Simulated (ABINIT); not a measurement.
# KCl (Sylvite): G0W0 with ABINIT, start to end, part 3 of 3

How does a plane-wave GW calculation on KCl (Sylvite) run from the first input to the gap?

ABINIT 10.8.3; PBE and many-body steps on it, plane waves. Known limits of the many-body steps: not at the basis limit.

So far. Step 4 (Empty states on the mesh, 4×4×4 mesh, 59 bands): On this mesh the gap is 5.189 eV. Step 5 (Screening, 4×4×4 mesh, 55 bands, screening to 108.8 eV): Local fields lower ε∞ by 16 %.

## 6. Self-energy, 4×4×4 mesh, 55 bands, screening to 108.8 eV

The self-energy is evaluated for the states that the input lists, and the levels follow from it, in one-shot runs by the linearised quasiparticle equation.

This step: G0W0 on PBE, plane waves, norm-conserving pseudopotentials.

The input, run.abi:

```
acell 3*1.0 Angstrom
rprim 
  -0.000000000000 3.146470000000 3.146470000000
  3.146470000000 0.000000000000 3.146470000000
  3.146470000000 3.146470000000 -0.000000000000
ntypat 2
znucl 19 17
natom 2
typat 1 2
xred 
  0.000000000000 0.000000000000 0.000000000000
  0.500000000000 0.500000000000 0.500000000000
pp_dirpath "pseudos"
pseudos "K.upf, Cl.upf"
ecut 33
ngkpt 4 4 4
nshiftk 1
shiftk 0 0 0
kptopt 1
chksymbreak 0
istwfk *1
occopt 1
irdwfk 1
optdriver 4
nband 55
gwcalctyp 0
ecutsigx 33
symsigma 1
nkptgw 1
kptgw 
  0.0000000000 0.0000000000 0.0000000000
bdgw 
  6 12
ecuteps 4
irdscr 1
ppmodel 1
indata_prefix "in"
outdata_prefix "out"
tmpdata_prefix "tmp"
```

Command:

```bash
> OMP_NUM_THREADS=1 mpirun -n 4 abinit run.abi > log
```

Numbers of over 12 decimals in the logs are rounded to 6 here.

The log of the run:

```text
.Version 10.8.3 of ABINIT. v10.8.2 released Aug 2026.

 Symmetries : space group Fm -3 m (#225); Bravais cF (face-center cubic)
[... echo of the input left out ...]
== DATASET  1 ==================================================================
-   mpi_nproc: 4, omp_nthreads: 1 (-1 if OMP is not activated)

--- !DatasetInfo
iteration_state: {dtset: 1, }
dimensions: {natom: 2, nkpt: 8, mband: 55, nsppol: 1, nspinor: 1, nspden: 1, mpw: 3839, }
cutoff_energies: {ecut:  33.0, pawecutdg:  -1.0, }
electrons: {nelect:   1.60000000E+01, charge:   0.00000000E+00, occopt:   1.00000000E+00, tsmear:   1.00000000E-02, }

 SIGMA: Calculation of the GW corrections

 Based on a program developped by R.W. Godby, V. Olevano, G. Onida, and L. Reining.
 Incorporated in ABINIT by V. Olevano, G.-M. Rignanese, and M. Torrent.
.Using double precision arithmetic ; gwpc =  8

[... cell and pseudopotentials left out ...]
--------------------------------------------------------------------------------

 ==== K-mesh for the wavefunctions ====
 Number of points in the irreducible wedge :     8
[... list of points left out ...]
 Together with 48 symmetry operations and time-reversal symmetry
 yields    64 points in the full Brillouin Zone.

 ==== Q-mesh for screening function ====
 Number of points in the irreducible wedge :     8
[... list of points left out ...]
 Together with 48 symmetry operations and time-reversal symmetry
 yields    64 points in the full Brillouin Zone.

 vcoul_init : cutoff-mode = AUXILIARY_FUNCTION
 q-points for optical limit:   1
     1)      0.000010    0.000020    0.000030
 setmesh: FFT mesh size selected  =    45x   45x   45
          total number of points  =        91125

 Number of electrons calculated from density =   16.0000; Expected =   16.0000
 average of density, n =  0.038056
 r_s =    1.8443
 omega_plasma =   18.8177 [eV]

 === KS Band Gaps ===
  >>>> For spin  1
   Minimum direct gap =   5.1895 [eV], located at k-point      :   0.0000  0.0000  0.0000
   Fundamental gap    =   5.1895 [eV], Top of valence bands at :   0.0000  0.0000  0.0000
                                       Bottom of conduction at :   0.0000  0.0000  0.0000
 SIGMA fundamental parameters:
 PLASMON POLE MODEL  1
 number of plane-waves for SigmaX                 3839
 number of plane-waves for SigmaC and W            169
 number of plane-waves for wavefunctions          3839
 number of bands                                    55
 number of independent spin polarizations            1
 number of spinorial components                      1
 number of k-points in IBZ                           8
 number of q-points in IBZ                           8
 number of symmetry operations                      48
 number of k-points in BZ                           64
 number of q-points in BZ                           64
 number of frequencies for dSigma/dE                 9
 frequency step for dSigma/dE [eV]                0.25
 number of omega for Sigma on real axis              0
 max omega for Sigma on real axis  [eV]           0.00
 zcut for avoiding poles [eV]                     0.10

 EPSILON^-1 parameters (SCR file):
 dimension of the eps^-1 matrix on file            169
 dimension of the eps^-1 matrix used               169
 number of plane-waves for wavefunctions          3839
 number of bands                                    55
 number of q-points in IBZ                           8
 number of frequencies                               2
 number of real frequencies                          1
 number of imag frequencies                          1

 matrix elements of self-energy operator (all in [eV])

 Perturbative Calculation

--- !SelfEnergy_ee
iteration_state: {dtset: 1, }
kpoint     : [   0.000,    0.000,    0.000, ]
spin       : 1
KS_gap     :    5.190
QP_gap     :    7.899
Delta_QP_KS:    2.710
data: !SigmaeeData |
     Band     E0 <VxcDFT>   SigX SigC(E0)      Z dSigC/dE  Sig(E)    E-E0       E
        6  -0.231 -14.148 -18.664   2.277   0.814  -0.229 -15.970  -1.823  -2.054
        7  -0.231 -14.148 -18.664   2.277   0.814  -0.229 -15.970  -1.823  -2.054
        8  -0.231 -14.148 -18.664   2.277   0.814  -0.229 -15.970  -1.823  -2.054
        9   4.958  -6.955  -3.245  -2.696   0.875  -0.142  -6.067   0.887   5.846
       10   8.135  -8.956  -4.051  -2.655   0.873  -0.145  -6.991   1.966  10.101
       11   8.135  -8.956  -4.051  -2.655   0.873  -0.145  -6.991   1.966  10.101
       12   8.135  -8.956  -4.051  -2.655   0.873  -0.145  -6.991   1.966  10.101

== END DATASET(S) ==============================================================
================================================================================

 -outvars: echo values of variables after computation  --------
           etotal      0.0000000000E+00
            nband          55
             nkpt           8
          spgroup         225
 [... the other variables as echoed above ...]

 Calculation completed.
```

Wall time 4.1 s (4 MPI ranks of Arm Neoverse V1, shared host); peak memory 0.57 GiB.

Numbers from this step:

| Property | Result |
| --- | --- |
| G0W0 gap on the points computed | 7.9 eV |
| starting gap on the mesh | 5.189 eV |
| k of the valence top | 0, 0, 0 |
| k of the conduction bottom | 0, 0, 0 |
| Z at the valence top | 0.814 |
| Z at the conduction bottom | 0.875 |
| least direct G0W0 gap on the computed points | 7.9 eV |

The gap on the mesh goes from 5.19 eV to 7.90 eV, a correction of +2.71 eV.

Limits: finite bands, cutoff and mesh. v1 is the top filled band, c1 the lowest empty one. Levels before and after the correction, in eV, zero at the valence-band top of each column:

```tsv
	conduction bottom	valence top
Kohn-Sham	5.19	0.00
G0W0	7.90	0.00
```

```tsv
	level	energy (eV)
Kohn-Sham	Γ v3-v1	0.000
Kohn-Sham	Γ c1	5.189
Kohn-Sham	Γ c2-c4	8.366
G0W0	Γ v3-v1	0.000
G0W0	Γ c1	7.900
G0W0	Γ c2-c4	12.155
```

## 7. Where the time went

Times are wall times on 4 MPI ranks of Arm Neoverse V1, shared host, good to a factor of about two.

```tsv
step	time	share	memory (GiB)
ground state	11 s	17 %	0.32
bands along the symmetry lines	21 s	34 %	0.3
empty states on the mesh	15 s	24 %	0.29
screening	11 s	18 %	0.65
self-energy	4.1 s	7 %	0.57
```

## 8. Outcome

| Property | Result |
| --- | --- |
| PBE gap | 5.19 eV, direct |
| G0W0 gap on the mesh | 7.90 eV |
| GW settings | 4×4×4 mesh, 55 bands, screening to 108.8 eV, Godby-Needs plasmon pole |
| known limits | not at the basis limit |

In words: G0W0 moves the gap on the mesh from 5.19 eV to 7.90 eV (+2.71 eV), with Z of 0.81 and 0.88 at the edges. Local fields lower the RPA ε∞ on this mesh from 2.58 to 2.17. Only 1 of the mesh's irreducible points was corrected, so a valley elsewhere could overtake. Bands and cutoff are finite, so the gap is not at the basis limit. The miss can reach some tenths of an eV and take either sign; the mesh is an error of its own. In the G0W0 run levels were corrected at 1 k point alone, so a gap called «on the mesh» is the least over those, and an edge elsewhere would be missed.

[Paths, hosts, dates, memory and timing lines, banners, echoed tables and standing remarks are left out of the program output.]

[Logs are printed without paths, hosts, clocks, repeated set-up lines and the standing remarks that a program may print on its own settings, such as how far it seeks lower states.]

[Runs of the session that timed out or met a known fault of the program may be left out.]

[Hosts, paths, dates, database ids (printed as entryN), source tags and the programs' standing remarks are cut or masked in the printed files.]

[G0W0 gaps are taken among the corrected bands and points alone; a level outside them can change the order at an edge.]

[Where the unnamed code stands beside ABINIT at settings called matched, ABINIT's density can come from a denser mesh and the files from another edition; pairs whose starting gaps differed by over 0.03 eV were left out, so agreement reads better than it is.]
